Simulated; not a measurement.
## AlPO4 (P3_121):H_i (+1), local modes and isotope shifts

Aim: the vibrational modes that H_i brings to AlPO4 (P3_121) at charge +1. Model: a cell of 54 host atoms with 1 H put in, relaxed beforehand.

Main program and level: unnamed code; plane-wave PAW DFT, LDA; finite-displacement force constants among the atoms nearest to a defect, the others at rest.

### 1. Starting point

The cell holds 55 atoms: 9 Al, 9 P, 36 O and 1 H. Its edges and angles: a = 8.462 Å, b = 8.462 Å, c = 10.848 Å, α = 90.0°, β = 90.0°, γ = 120.0°. It derives from AlPO4 (space group P3_121). Nearest the centre at fractional (0.492, 0.644, 0.330): O38 at 0.96 Å, Al2 at 1.22 Å, H55 at 1.58 Å, O46 at 2.03 Å, O32 at 2.19 Å, P18 at 2.45 Å, O23 at 2.69 Å, O20 at 2.82 Å. The cell carries charge +1.

The cell's shortest repeat is 8.5 Å.

### 2. Vibrational modes, charge +1

Displacing only the atoms next to the defect is far cheaper than the whole cell and serves for modes that stay there; each atom costs up to six self-consistent solves.

The 5 atoms nearest to the defect's light atom are displaced in turn, the others stay at rest.

Input file phon.qp1/input.yaml:

```yaml
crystal:
  lattice:
    - [7.32825995, 4.23097291, 0.0]
    - [-7.32826, 4.23097283, 0.0]
    - [0.0, 0.0, 10.84763661]
  atoms:
    - { symbol: Al, position: [0.16624709366, 0.84015525552, 0.32750968779] }
    - { symbol: Al, position: [0.47354561092, 0.49232995125, 0.3328874929] }
    - { symbol: Al, position: [0.81529412254, 0.17441889197, 0.32457258486] }
    - { symbol: Al, position: [0.16254432077, 0.30273041431, 0.67299275548] }
    - { symbol: Al, position: [0.48935601708, 0.97945175922, 0.67744298261] }
    - { symbol: Al, position: [0.82367475046, 0.64118994284, 0.65730438058] }
    - { symbol: Al, position: [0.02328271441, 0.51759741198, 0.00074018] }
    - { symbol: Al, position: [0.35994697562, 0.18241514036, -0.00586803434] }
    - { symbol: Al, position: [0.7063126081, 0.85158382836, -0.00103524907] }
    - { symbol: P, position: [0.14737548646, 0.85235280285, 0.83015397832] }
    - { symbol: P, position: [0.50139858559, 0.51638793613, 0.83178868687] }
    - { symbol: P, position: [0.82923061748, 0.1840049296, 0.83544668012] }
    - { symbol: P, position: [0.14897952199, 0.30397540158, 0.16239054324] }
    - { symbol: P, position: [0.49027968827, 0.97755812214, 0.15620496248] }
    - { symbol: P, position: [0.82416316648, 0.64218445756, 0.17124351382] }
    - { symbol: P, position: [0.04734687814, 0.50882754618, 0.49279501263] }
    - { symbol: P, position: [0.36133076325, 0.1696651988, 0.50427851424] }
    - { symbol: P, position: [0.6706960866, 0.83573056025, 0.50298674714] }
    - { symbol: O, position: [0.22889798608, 0.18945184652, 0.11498845327] }
    - { symbol: O, position: [0.56742308602, 0.85784004766, 0.11485449551] }
    - { symbol: O, position: [0.88328337906, 0.51160417168, 0.12091634713] }
    - { symbol: O, position: [0.19546461624, 0.69063645082, 0.43031109176] }
    - { symbol: O, position: [0.47818768176, 0.36209024513, 0.45251366901] }
    - { symbol: O, position: [0.78506397114, 0.01364597268, 0.43757716367] }
    - { symbol: O, position: [0.30686848788, 0.44682599735, 0.78585080227] }
    - { symbol: O, position: [0.63262862677, 0.10990708616, 0.79335206368] }
    - { symbol: O, position: [0.95971178803, 0.78703138474, 0.77297742378] }
    - { symbol: O, position: [0.15794690276, 0.43060078761, 0.54808901839] }
    - { symbol: O, position: [0.4902387008, 0.10616690812, 0.55132013143] }
    - { symbol: O, position: [0.77896892989, 0.74253304502, 0.52925720748] }
    - { symbol: O, position: [0.29567442169, 0.85244826016, 0.20175990147] }
    - { symbol: O, position: [0.62896692603, 0.53236106677, 0.21986713271] }
    - { symbol: O, position: [0.95468629335, 0.17651272304, 0.20723314204] }
    - { symbol: O, position: [0.22152352269, 0.04824792441, 0.87439026247] }
    - { symbol: O, position: [0.58025777547, 0.71231184081, 0.87669909537] }
    - { symbol: O, position: [0.90169963537, 0.3797098602, 0.87779626578] }
    - { symbol: O, position: [0.23912188643, 0.04421125515, 0.4019875355] }
    - { symbol: O, position: [0.50631684774, 0.70144129592, 0.40878057699] }
    - { symbol: O, position: [0.91477894046, 0.38630333775, 0.39449267131] }
    - { symbol: O, position: [0.2716288348, 0.84367738156, 0.73117034222] }
    - { symbol: O, position: [0.61378706891, 0.50461422338, 0.72490447732] }
    - { symbol: O, position: [0.94124062109, 0.17833663032, 0.7263421531] }
    - { symbol: O, position: [0.15551601164, 0.43301872517, 0.06207153037] }
    - { symbol: O, position: [0.49198326939, 0.095058024, 0.04978938136] }
    - { symbol: O, position: [0.83590354765, 0.77124800002, 0.06936080192] }
    - { symbol: O, position: [0.26063726098, 0.4179268739, 0.27343713343] }
    - { symbol: O, position: [0.60090485942, 0.10025401763, 0.26422782623] }
    - { symbol: O, position: [0.94401254843, 0.75040415254, 0.28049599832] }
    - { symbol: O, position: [0.13907969754, 0.73507350883, 0.93940536797] }
    - { symbol: O, position: [0.50209393066, 0.39966095372, 0.93862823113] }
    - { symbol: O, position: [0.83879965346, 0.06977847209, 0.94078720023] }
    - { symbol: O, position: [0.24140366482, 0.16711259796, 0.60989720795] }
    - { symbol: O, position: [0.56985629048, 0.84332645587, 0.61478689216] }
    - { symbol: O, position: [0.94246707877, 0.54660443488, 0.59023503943] }
    - { symbol: H, position: [0.38055187195, 0.70075011243, 0.41972151887] }
  host:
    repeats: [1, 1, 1]
    atoms:
      - { symbol: Al, position: [0.15381909, 0.84618091, 0.33333333] }
      - { symbol: Al, position: [0.48715242, 0.51284758, 0.33333333] }
      # ... 52 more atoms of the perfect host
total_charge: 1
basis:
  ecutwfc: 420
  xc_grid: 2
hamiltonian:
  xc: lda
kpoints:
  mp_grid: { grid: [1, 1, 1] }
scf:
  occupations: { method: fermi_dirac, width: 0.01 }
  max_iter: 80
output: {}
checkpoint:
  read: "../qp1.relax_smeared.run"
  write: "../phon.qp1.run"
  compress: false
  write_wavefunctions: false
  write_every: 100000
phonons:
  supercell: [1, 1, 1]
  displaced_sites: [1, 17, 21, 37, 54]
```

Run with:

```bash
$ dft run input.yaml --threads 4 --pin off --max-ram 7536MiB --backend cpu --events-out ev --progress --plain --runs-dir out
```

Numbers of over 12 decimals in the logs are rounded to 6 here.

Log:

```text
[... repeated set-up lines and file paths are left out, and long positions are rounded to six places ...]
Engine: dft, x86_64-unknown-linux-gnu
Pseudopotentials: kind: paw
Pseudopotential: Al, paw, valence charge 3, recommended cutoff 420 eV (normal), Al.paw
Pseudopotential: P, paw, valence charge 5, recommended cutoff 420 eV (normal), P.paw
Pseudopotential: O, paw, valence charge 6, recommended cutoff 420 eV (normal), O.paw
Pseudopotential: H, paw, valence charge 1, recommended cutoff 420 eV (normal), H.paw
Functional definition: SPW92
  exchange = slater_x
  correlation = pw_c
Crystal: 55 atoms, lattice volume = 672.676 Å³
Basis set: ecut = 420 eV, 13135 PW (Γ), exchange–correlation on 120×120×150 points (8 copies of the dense FFT grid, shifted against one another)
Bands: 199, of which v1, the nominal top of the filled ones, is band 144 counted from 1 (143 counted from 0)
Symmetry: 1 space group operations
k-points: 1
Non-local potential: Al, projectors of the file, l = 0: 2, l = 1: 2, l = 2: 1
Non-local potential: P, projectors of the file, l = 0: 2, l = 1: 2, l = 2: 2
Non-local potential: O, projectors of the file, l = 0: 2, l = 1: 2, l = 2: 1
Non-local potential: H, projectors of the file, l = 0: 2, l = 1: 1
PAW form: soft (Blöchl's): semilocal exchange-correlation on the pseudo side does not see the compensation charge
PAW frozen core: Al, regenerated for the run's functional, and the local potential with it (the file was generated under x = pbe(κ = 0.804, μ = 0.219515), c = pbe(β = 0.066725))
PAW frozen core: P, regenerated for the run's functional, and the local potential with it (the file was generated under x = pbe(κ = 0.804, μ = 0.219515), c = pbe(β = 0.066725))
PAW frozen core: O, regenerated for the run's functional, and the local potential with it (the file was generated under x = pbe(κ = 0.804, μ = 0.219515), c = pbe(β = 0.066725))
PAW one-centre angular grid: Al, 110 points (default); XC on 64 Gauss nodes
PAW one-centre angular grid: P, 110 points (default); XC on 64 Gauss nodes
PAW one-centre angular grid: O, 110 points (default); XC on 64 Gauss nodes
PAW one-centre angular grid: H, 110 points (default); XC on 64 Gauss nodes
Initial density: read from a saved state, or passed on in memory by an earlier SCF of this step, an earlier step, the calling program or the single point that the run made first
Initial wavefunctions: those read from a saved state, or passed on in memory by an earlier step or the calling program
Functional: x = slater, c = lda
iter 1 solved again at ethr=7.88e-12 eV; its pass at ethr=3.10e-3 eV (dr2=2.27e-8 eV) is discarded
SCF iter   1: F=—  HF=-31213.916456 eV  |F-HF|=—  |Δ(HF+E_count)|=         —  Δρ=1.67e-6  dr2=2.28e-8  ethr=7.88e-12  ⟨swp⟩=2.0  Hψ=554  notcnv=0
preconditioner: auto → Resta (q_TF=auto, 2.369 Å⁻¹)  ε∞=3.1  [insulator: Δε(μ)=5.564 eV  Ē_g=16.769 eV  σ=0.010 eV  W_gap=1.00  n_scr=158 (ndim 8)  ℏωp=24.3 eV  f_vac=0.097  D(μ)=0.00/eV (n_scr^D=0)  ε∞_Penn≈3.1]
SCF iter   2: F=—  HF=-31213.916456 eV  |F-HF|=—  |Δ(HF+E_count)|=   1.67e-9  Δρ=8.40e-7  dr2=8.19e-9  ethr=7.88e-12  ⟨swp⟩=2.0  Hψ=323  notcnv=0
SCF iter   3: F=—  HF=-31213.916456 eV  |F-HF|=—  |Δ(HF+E_count)|=  1.89e-10  Δρ=5.69e-7  dr2=2.29e-9  ethr=2.84e-12  ⟨swp⟩=3.0  Hψ=330  notcnv=0
SCF iter   4: F=-31213.916456 eV  HF=-31213.916456 eV  |F-HF|=1.46e-11  |Δ(HF+E_count)|=  3.02e-10  Δρ=9.05e-8  dr2=4.82e-11  ethr=1.00e-12  ⟨swp⟩=6.0  Hψ=879  notcnv=0
SCF 1 converged in 4 iterations: F = -31213.916456 eV  dr2 = 4.82e-11
[...]
eigensolver tolerance schedule calibrated: the retry pair's looser diagonalisation under-reported the residual by θ = 0.65 (0.11/decade); [...]
[...]
SCF 2 converged in 9 iterations: F = -31213.916404 eV  dr2 = 1.03e-12
[...]
SCF 3 converged in 4 iterations: F = -31213.916403 eV  dr2 = 3.38e-12
[...]
SCF 8 converged in 9 iterations: F = -31213.916412 eV  dr2 = 1.11e-12
[...]
SCF 9 converged in 4 iterations: F = -31213.916413 eV  dr2 = 3.47e-12
[...]
SCF 10 converged in 9 iterations: F = -31213.916430 eV  dr2 = 6.05e-13
[...]
SCF 11 converged in 4 iterations: F = -31213.916433 eV  dr2 = 2.90e-12
[...]
SCF 12 converged in 8 iterations: F = -31213.916439 eV  dr2 = 4.16e-12
[...]
SCF 13 converged in 4 iterations: F = -31213.916444 eV  dr2 = 3.31e-12
[...]
SCF 14 converged in 9 iterations: F = -31213.916372 eV  dr2 = 2.01e-12
[...]
eigensolver tolerance schedule calibrated: the retry pair's looser diagonalisation under-reported the residual by θ = 0.64 (0.11/decade); [...]
[...]
SCF 27 converged in 5 iterations: F = -31213.916219 eV  dr2 = 1.82e-12
[...]
SCF 28 converged in 9 iterations: F = -31213.916268 eV  dr2 = 4.51e-12
[...]
SCF 29 converged in 5 iterations: F = -31213.916276 eV  dr2 = 3.23e-12
[...]
SCF 30 converged in 9 iterations: F = -31213.916256 eV  dr2 = 4.43e-12
[...]
SCF 31 converged in 5 iterations: F = -31213.916254 eV  dr2 = 3.60e-12
SCF converged after 4 iterations
Free energy (F): -31213.916456 eV
Harris-Foulkes:  -31213.916456 eV  (|F-HF|=1.46e-11)
Internal energy: -31213.916456 eV  (E = F + TS)
E sigma→0 (E₀):  -31213.916456 eV
Fermi energy:    5.147479 eV
--- Per-component energies (eV) ---
  E_band       = -1349.650862
  E_kinetic    = 7332.641537
  E_local      = -18196.772104  (includes V_loc(G=0)·N_el)
  E_nonlocal   = 2188.610261
  E_hartree    = 6503.027424
  E_xc         = -3538.818867
  E_vxc        = -4199.795099  (∫ρ·V_xc dr)
  E_paw        = -14186.112500  (= ΣΔE_a)
  E_vpaw       = -1480.482463  (= ΣTr[D̂ρ^β])
  E_aug_tail   = 0.092184  (compensation charges beyond the density's cutoff)
  E_ewald      = -11321.631176
  E_core_change = 5.046786  (= ΣΔE_core)
  E_smearing   = -0.000000  (= −TS)
  E_closure    = -0.000000  (closes the sum)
  E_deformation_potential = 11.940015  (in the stress; not in F)
  Σ components = -31213.916456   (vs F -31213.916456, Δ=0.00e0)
--- Forces (eV/Å), atoms counted from 1 ---
  atom   1  Al    -0.00155849    -0.00003100    -0.00066631
  atom   2  Al     0.00113740    -0.00057647    -0.00084746
  [... 15 atoms left out ...]
  atom  18  P     -0.00185492    -0.00143006     0.00064429
  [... 1 atom left out ...]
  atom  20  O     -0.00013917    -0.00000775     0.00032099
  [... 1 atom left out ...]
  atom  22  O      0.00012274     0.00001808     0.00079231
  atom  23  O     -0.00072419     0.00036978    -0.00085542
  [... 6 atoms left out ...]
  atom  30  O      0.00297795     0.00049763     0.00075352
  [... 1 atom left out ...]
  atom  32  O     -0.00074451     0.00000262     0.00043695
  [... 5 atoms left out ...]
  atom  38  O      0.00016469     0.00191456     0.00123563
  [... 7 atoms left out ...]
  atom  46  O     -0.00090522    -0.00034507     0.00144419
  [... 8 atoms left out ...]
  atom  55  H      0.00001983    -0.00047581    -0.00087167
  max |Σ_I F_I| component: 1.33e-6 eV/Å
--- Band table (eV) ---
  k-point 0: bands = ["-18.6617", "-17.9511", "-17.7229", "-17.6341", [... 191 left out ...] "13.5972", "13.6089", "13.7045", "13.7866"]
--- Phonons: 30 displaced members + reference (amplitude 0.0025 Å, Σ member SCF iterations 198) ---
  symmetry images taken by strict's conditions (phonons.symmetry_images: auto; settled by no image being taken that strict refuses)
  force constants formed among 5 of 55 sites (Al 1, P 17, O 21, O 37, H 54); the other 50 at rest. The modes move the named sites alone.
  the frequencies, the zero-point energy and the sums are of the block with the acoustic sum rule laid on its rows. Row sums over every site: 1.7e-4 eV/Å² at the most
  transpose residual: 4.6e-4 eV/Å²
  largest component of a force at the reference: 1.9e-3 eV/Å on a named site, 3.0e-3 eV/Å on a site at rest
  frequencies among the named sites at Γ of the cell (cm⁻¹): 306.51 315.56 336.89 398.27 463.84 568.10 579.27 632.11 811.97 825.10 834.51 850.88 1028.01 1328.45 2193.36
  unstable modes among the named sites: 0
  frequencies as built, with no sum rule (cm⁻¹): 306.51 315.56 336.89 398.27 463.84 568.10 579.27 632.11 811.97 825.10 834.51 850.88 1028.00 1328.44 2193.36
  zero-point energy: 0.711224 eV/cell   skipped modes (ω ≤ 0): 0
  not written: the harmonic force-constant file, the file of eigenvectors (these modes' are written with the force constants), the density of states and the dispersion, which are of every site
```

Wall time 69 s (4 threads of Intel Xeon Platinum 8259CL at 2.50GHz (Skylake/Cascade Lake), shared host); peak memory 0.8 GiB; 4.1 min of CPU time.

The column dr2 measures how far the density is from self-consistency, as an energy; F and HF (Harris–Foulkes) agree once it is small.

Frequencies (cm⁻¹): 307, 316, 337, 398, 464, 568, 579, 632, 812, 825, 835, 851, 1028, 1328, 2193.

The highest modes, neighbours within 0.3 cm⁻¹ together, with the atoms that hold the largest share of the mass-weighted motion:

```tsv
mode (cm⁻¹)	modes	mostly on	share
2193	1	H55	0.92
1328	1	H55	0.92
1028	1	H55	0.82
851	1	2 O atoms	0.59
835	1	P18	0.97
825	1	O22	0.44
812	1	P18	0.58
632	1	O38	0.42
579	1	Al2	0.97
568	1	Al2	0.90
464	1	O22	0.89
398	1	P18	0.50
```

Displacements in the mode at 2193 cm⁻¹, the longest set to 1:

```tsv
atom	x	y	z
H55	0.88	0.45	-0.13
O38	-0.06	-0.03	0.01
```

The same force constants with one atom's mass changed (harmonic; one of equivalent atoms and modes; a selection: the three modes with most weight on each atom were tried, and rows pass where the shift fits the atom's share). 0.113 u is the muon, whose zero-point motion makes the harmonic value poor.

```tsv
atom	mass (u)	new mass (u)	mode (cm⁻¹)	with the new mass (cm⁻¹)	old over new
H55	1.008	0.113	2193	6308	0.348
H55	1.008	2.014	2193	1616	1.357
H55	1.008	2.014	1328	996	1.333
H55	1.008	3.016	2193	1376	1.594
O38	15.999	17.999	632	617	1.024
O22	15.999	17.999	464	441	1.053
O22	15.999	17.999	337	324	1.040
O38	15.999	17.999	316	308	1.026
```

### 3. Summary of results

| Item | Value |
| --- | --- |
| atoms displaced | 5 |
| highest modes | 2193, 1328, 1028, 851 cm⁻¹ |
| highest mode lies on | H55, share 0.92 |

In words: The highest mode among the displaced atoms lies at 2193 cm⁻¹, with a share of 0.92 on H55. More than 3 % above the host's highest zone-centre mode (1238 cm⁻¹, from a linear-response run of the host's unit cell, which may be at another functional or a lower cutoff, so it is good to some per cent) lie 2193 cm⁻¹ (H55), 1328 cm⁻¹ (H55). A mode above the host's spectrum can't spread into the crystal, and holding atoms can only lower the highest mode, so that one is local unless the host has higher modes off the zone centre. In the relaxed cell the nearest neighbours of H55 are O38 at 1.07 Å, O22 at 1.53 Å and P18 at 2.31 Å. Deuterium moves the 2193 cm⁻¹ mode to 1616 cm⁻¹, a ratio of 1.357 against √2 = 1.414 for a hydrogen on a fixed wall. These values are harmonic: anharmonicity lowers a free stretch of hydrogen by some per cent, and for hydrogen in a short hydrogen bond or a bridge it is much larger. Limits: harmonic modes at zero temperature, the far atoms held, one cell of 55 atoms sampled at the zone centre, and LDA's own bond lengths, which move frequencies by a few per cent.

[Logs are printed without paths, hosts, clocks, repeated set-up lines and the standing remarks that a program may print on its own settings, such as how far it seeks lower states.]

[Hosts, paths, dates, database ids (printed as entryN), source tags and the programs' standing remarks are cut or masked in the printed files.]

[For some hosts the program warned that the k-mesh of the response run may be too coarse for force constants and the static dielectric constant; such warnings are not shown here.]
